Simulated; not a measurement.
# How fast states decay through ZnCdSe2, part 2 of 2

Wanted: the complex bands of ZnCdSe2 across its gap.

PBE DFT, plane waves, PAW files (the session's first sound run).

So far, gap on path (eV): step 2 (the bulk crystal and its band edges) 0.655.

**5. Decaying states in the gap, plane (001), k-mesh 6×6×4**

Level of this step: PBE DFT, plane waves, PAW files; complex bands by layer matching along the plane's normal.

The same for the (001) plane, at (0, 0) and (0.5, 0), to see how the decay depends on direction.

Input file input.yaml:

```yaml
crystal:
  lattice:
    - [4.2249685155, 0.0, 0.0]
    - [2.1124842577, 3.6589300646, 0.0]
    - [0.0, 0.0, 6.925334]
  atoms:
    - { symbol: Zn, position: [0.0, 0.0, 0.000126] }
    - { symbol: Cd, position: [0.6666666667, 0.6666666667, 0.497138] }
    - { symbol: Se, position: [0.6666666667, 0.6666666667, 0.10854] }
    - { symbol: Se, position: [0.0, 0.0, 0.642196] }
kpoints:
  mp_grid: { grid: [6, 6, 4] }
scf:
  occupations: { method: fixed }
hamiltonian:
  xc: pbe
output:
  eigenvalues: true
  transmission:
    leads: [[0, 0]]
    kpoints: [[0.0, 0.0], [0.5, 0.0]]
    e_range: [-1.0, 1.66]
    de: 0.05
```

On the command line:

```bash
$ dft run input.yaml --threads 2 --pin off --max-ram 4096MiB --backend cpu --events-out ev --progress --plain --runs-dir out
```

Numbers of over 12 decimals in the logs are rounded to 6 here.

What it wrote:

```text
[...]
Crystal: 4 atoms, lattice volume = 107.058 Å³
Basis set: ecut = 420 eV, 2093 PW (Γ)
Bands: 39, of which v1, the nominal top of the filled ones, is band 32 counted from 1 (31 counted from 0)
Symmetry: 6 space group operations
[...]
k-points: 24 of 144 (time reversal used)
[...]
SCF iter   1: F=—  HF=-22514.215013 eV  |F-HF|=—  |Δ(HF+E_count)|=         —  Δρ=8.39e-4  dr2=1.53e-3  ethr=1.77e-3  ⟨swp⟩=5.0  Hψ=2964  notcnv=0  defer=118
[...]
SCF iter   7: F=-22514.215935 eV  HF=-22514.215935 eV  |F-HF|=1.46e-7  |Δ(HF+E_count)|=   8.26e-7  Δρ=7.73e-6  dr2=8.26e-8  ethr=1.56e-10  ⟨swp⟩=6.5  Hψ=4239  notcnv=0
SCF 1 converged in 7 iterations: F = -22514.215935 eV  dr2 = 8.26e-8
[...]
transmission: 9 of 18 steps passed
transmission: 18 of 18 steps passed
SCF converged after 7 iterations
Free energy (F): -22514.215935 eV
[...]
Internal energy: -22514.215935 eV  (E = F + TS)
E sigma→0 (E₀):  -22514.215935 eV
Fermi energy:    6.538976 eV
[...]
--- Band table (eV; the first three rows and the last of 24) ---
  k-point 0: bands = [... 28 lower, 5.6633, 6.3693, 6.5390, 6.5390, 7.1943, 8.7445, 12.2102, 12.2102, ... 3 higher]
  k-point 1: bands = [... 28 lower, 5.7492, 5.7492, 6.4337, 6.4337, 8.1557, 8.9400, 12.0219, 12.2918, ... 3 higher]
  k-point 2: bands = [... 28 lower, 5.8736, 5.8736, 6.2899, 6.2899, 8.5592, 9.3017, 11.7765, 12.4313, ... 3 higher]
  k-point 23: bands = [... 28 lower, 3.8357, 4.2229, 5.2796, 5.4677, 10.0489, 10.2756, 12.1111, 12.4807, ... 3 higher]
--- Transmission ---
  basis      : 139 plane waves across, 9 finite elements along
  points     : 2, as listed
[...]
crystal 0  : Cd1Se2Zn1, at the sites [0, 0], period 6.9253 Å: whole cells are its period
[...]
channels       : 0.000000e0 a spin
[...]
slowest decay  : 0.0596 /Å at (0.0000, 0.0000)
```

It took 34 s on 2 threads of Arm Neoverse N1, shared host; peak memory 0.49 GiB.

This step gave:

```
decay constant at the filling level, zone centre          : 0.0596 Å⁻¹
decay constant at the filling level, slowest listed point : 0.0596 Å⁻¹
```

K parallel (0, 0); values up to 1.5 1/Å, a degenerate pair printed once or twice; energies at which all values exceed this have no row. Im kz of the slowest decaying states against energy, zero at the highest filled level on the SCF mesh:

```csv
energy (eV),decay 1 (Å⁻¹),decay 2 (Å⁻¹),decay 3 (Å⁻¹),decay 4 (Å⁻¹)
-1.000,0.251,1.06,1.40,1.42
-0.800,1.08,1.37,1.39,-
-0.600,0.114,1.12,1.33,1.36
-0.400,0.144,1.23,1.33,-
-0.200,1.24,1.30,-,-
0.000,0.0053,0.0494,1.10,1.28
0.200,0.0611,0.275,0.968,1.25
0.400,0.0572,0.369,0.878,1.22
0.600,0.0312,0.432,0.805,1.19
0.800,0.479,0.737,1.16,-
1.000,0.517,0.673,1.14,-
1.200,0.548,0.608,1.11,-
1.400,0.540,0.574,1.08,-
1.600,0.465,0.597,1.04,-
```

K parallel (0, 0). Re kz of states that move upwards against energy, zero at the highest filled level on the SCF mesh:

```csv
energy (eV),channel 1 (Å⁻¹),channel 2 (Å⁻¹),channel 3 (Å⁻¹)
-1.00,-0.172,-,-
-0.95,-0.164,-,-
-0.85,-0.148,0.120,0.120
-0.80,-0.140,0.212,0.212
-0.70,-0.124,0.355,0.355
-0.65,-0.116,-,-
-0.55,-0.0994,-,-
-0.50,-0.0907,-,-
-0.45,-0.0818,-,-
-0.35,-0.0626,-,-
-0.30,-0.0519,-,-
-0.20,-0.341,-0.341,-0.0237
-0.15,-0.280,-0.280,-
-0.05,-0.151,-0.151,-
0.00,-,-,-
0.05,-,-,-
0.15,-,-,-
0.20,-,-,-
0.30,-,-,-
0.35,-,-,-
0.45,-,-,-
0.50,-,-,-
0.60,-,-,-
0.65,-,-,-
0.70,0.0300,-,-
0.80,0.0574,-,-
0.85,0.0685,-,-
0.95,0.0890,-,-
1.00,0.0989,-,-
1.10,0.118,-,-
1.15,0.128,-,-
1.20,0.137,-,-
1.30,0.157,-,-
1.35,0.167,-,-
1.45,0.188,-,-
1.50,0.199,-,-
1.60,0.223,-,-
1.65,0.235,-,-
```

K parallel (0.5, 0); values up to 1.5 1/Å, a degenerate pair printed once or twice; energies at which all values exceed this have no row. The Im kz of the slowest decaying states by energy, zero at the highest filled level on the SCF mesh:

```csv
energy (eV),decay 1 (Å⁻¹),decay 2 (Å⁻¹),decay 3 (Å⁻¹),decay 4 (Å⁻¹)
-1.00,0.130,1.39,-,-
-0.85,0.169,1.29,-,-
-0.75,0.187,1.24,-,-
-0.60,0.177,0.208,1.19,-
-0.45,0.225,0.251,1.14,-
-0.35,0.233,0.286,1.11,-
-0.20,0.244,0.328,1.08,-
-0.05,0.252,0.361,1.04,-
0.00,0.254,0.370,1.03,-
0.05,0.256,0.379,1.02,-
0.20,0.261,0.403,0.985,-
0.30,0.264,0.416,0.964,-
0.45,0.266,0.434,0.933,-
0.60,0.266,0.449,0.902,-
0.70,0.266,0.457,0.882,-
0.85,0.264,0.468,0.851,-
1.00,0.261,0.478,0.821,-
1.10,0.258,0.483,0.801,1.50
1.25,0.252,0.490,0.770,1.49
1.40,0.245,0.496,0.739,1.48
1.50,0.239,0.499,0.718,1.48
1.65,0.228,0.503,0.686,1.47
```

At the listed wavevectors the last open channel is at -0.05 eV and the next at +0.70 eV on the grid. At +0.35 eV, the grid energy nearest the filling level (the middle of the gap on the SCF mesh), the slowest state at the listed wavevectors decays with κ = 0.0596 Å⁻¹, its amplitude falling by e over 17 Å; the first such run, plane (100), gave 0.0541 Å⁻¹.

**6. Decay over the two-dimensional zone, plane (001), k-mesh 6×6×4**

The listed points could miss the slowest state, so one energy near mid-gap is solved on a mesh of 14×14.

input.yaml: that of step 5 with these lines changed.

```diff
@@ -18,6 +18,2 @@
   eigenvalues: true
-  transmission:
-    leads: [[0, 0]]
-    kpoints: [[0.0, 0.0], [0.5, 0.0]]
-    e_range: [-1.0, 1.66]
-    de: 0.05
+  transmission: { leads: [[0, 0]], kmesh: [14, 14], e_range: [0.33, 0.34], de: 0.05 }
```

What it wrote:

```text
[...]
Crystal: 4 atoms, lattice volume = 107.058 Å³
Basis set: ecut = 420 eV, 2093 PW (Γ)
Bands: 39, of which v1, the nominal top of the filled ones, is band 32 counted from 1 (31 counted from 0)
Symmetry: 6 space group operations
[...]
k-points: 24 of 144 (time reversal used)
[...]
SCF iter   1: F=—  HF=-22514.215013 eV  |F-HF|=—  |Δ(HF+E_count)|=         —  Δρ=8.39e-4  dr2=1.53e-3  ethr=1.77e-3  ⟨swp⟩=5.0  Hψ=2964  notcnv=0  defer=118
[...]
SCF iter   7: F=-22514.215935 eV  HF=-22514.215935 eV  |F-HF|=1.46e-7  |Δ(HF+E_count)|=   8.26e-7  Δρ=7.73e-6  dr2=8.26e-8  ethr=1.56e-10  ⟨swp⟩=6.5  Hψ=4239  notcnv=0
SCF 1 converged in 7 iterations: F = -22514.215935 eV  dr2 = 8.26e-8
[...]
transmission: 36 of 216 steps passed
transmission: 72 of 216 steps passed
[...]
transmission: 216 of 216 steps passed
SCF converged after 7 iterations
Free energy (F): -22514.215935 eV
[...]
Internal energy: -22514.215935 eV  (E = F + TS)
E sigma→0 (E₀):  -22514.215935 eV
Fermi energy:    6.538976 eV
[...]
--- Band table (eV; the first three rows and the last of 24) ---
  k-point 0: bands = [... 28 lower, 5.6633, 6.3693, 6.5390, 6.5390, 7.1943, 8.7445, 12.2102, 12.2102, ... 3 higher]
  k-point 1: bands = [... 28 lower, 5.7492, 5.7492, 6.4337, 6.4337, 8.1557, 8.9400, 12.0219, 12.2918, ... 3 higher]
  k-point 2: bands = [... 28 lower, 5.8736, 5.8736, 6.2899, 6.2899, 8.5592, 9.3017, 11.7765, 12.4313, ... 3 higher]
  k-point 23: bands = [... 28 lower, 3.8357, 4.2229, 5.2796, 5.4677, 10.0489, 10.2756, 12.1111, 12.4807, ... 3 higher]
--- Transmission ---
  basis      : 139 plane waves across, 9 finite elements along
  points     : 24, standing for a mesh of 14 x 14
[...]
crystal 0  : Cd1Se2Zn1, at the sites [0, 0], period 6.9253 Å: whole cells are its period
[...]
channels       : 0.000000e0 a spin
[...]
slowest decay  : 0.0603 /Å at (0.0000, 0.0000)
```

The job ended after 37 s (2 threads; peak memory 0.53 GiB).

Numbers from this step:

```yaml
least_decay_constant_on_the_mesh: 0.0603 Å⁻¹
```

Slowest decay constant (1/Å; 0 where a channel is open) over k1 and k2. At 0.3300 eV from the Fermi level.

Ten even steps from '_' (0.060) to '@' (0.281):
```
@@@@@@@@@@@@@@@@@@@@@@@@@@@@
@@@@@@@@@@@@@@@@@@@@@@@@@@@@
@@@@@@@@@@@@@@@@@@@@@@@@@@@@
@@@@@@@@@@@@@@@@@@@@@@@@@@@@
@@@@@@@@@@@@@@%%**%%@@@@@@@@
@@@@@@@@@@@@**----**@@@@@@@@
@@@@@@@@@@%%--__--%%@@@@@@@@
@@@@@@@@@@**----**@@@@@@@@@@
@@@@@@@@@@%%**%%@@@@@@@@@@@@
@@@@@@@@@@@@@@@@@@@@@@@@@@@@
@@@@@@@@@@@@@@@@@@@@@@@@@@@@
@@@@@@@@@@@@@@@@@@@@@@@@@@@@
@@@@@@@@@@@@@@@@@@@@@@@@@@@@
@@@@@@@@@@@@@@@@@@@@@@@@@@@@
```
Columns: k1 (b1) from -0.5 to 0.429; rows upwards: k2 (b2) from -0.5 to 0.429.

The least value on the mesh is 0.0603 Å⁻¹ at +0.33 eV. At that energy the listed points give about 0.0602 Å⁻¹ by interpolation, so the mesh holds no clearly slower state.

**7. Outcome**

| Property | Result |
| --- | --- |
| band gap | 0.655 eV |
| least decay constant at mid-gap, normal to (100) | 0.0541 Å⁻¹ |
| least decay constant at mid-gap, normal to (001) | 0.0596 Å⁻¹ |
| least decay constant on a mesh, normal to (100) | 0.0542 Å⁻¹ |
| least decay constant on a mesh, normal to (001) | 0.0603 Å⁻¹ |

What this shows: With PBE, the slowest decay at the wavevectors tried is κ = 0.0541 Å⁻¹, normal to (100). Through such a film the transmission near mid-gap falls as exp(−2κd), a factor of ten every 21 Å. The directions tried decay at nearly the same rate. A free electron under a barrier of half the gap would need a mass of 0.034 mₑ to decay at this rate. A semilocal functional narrows gaps, so real decay constants are likely larger.

[Logs are printed without paths, hosts, clocks, repeated set-up lines and the standing remarks that a program may print on its own settings, such as how far it seeks lower states.]

[Hosts, paths, dates, database ids (printed as entryN), source tags and the programs' standing remarks are cut or masked in the printed files.]
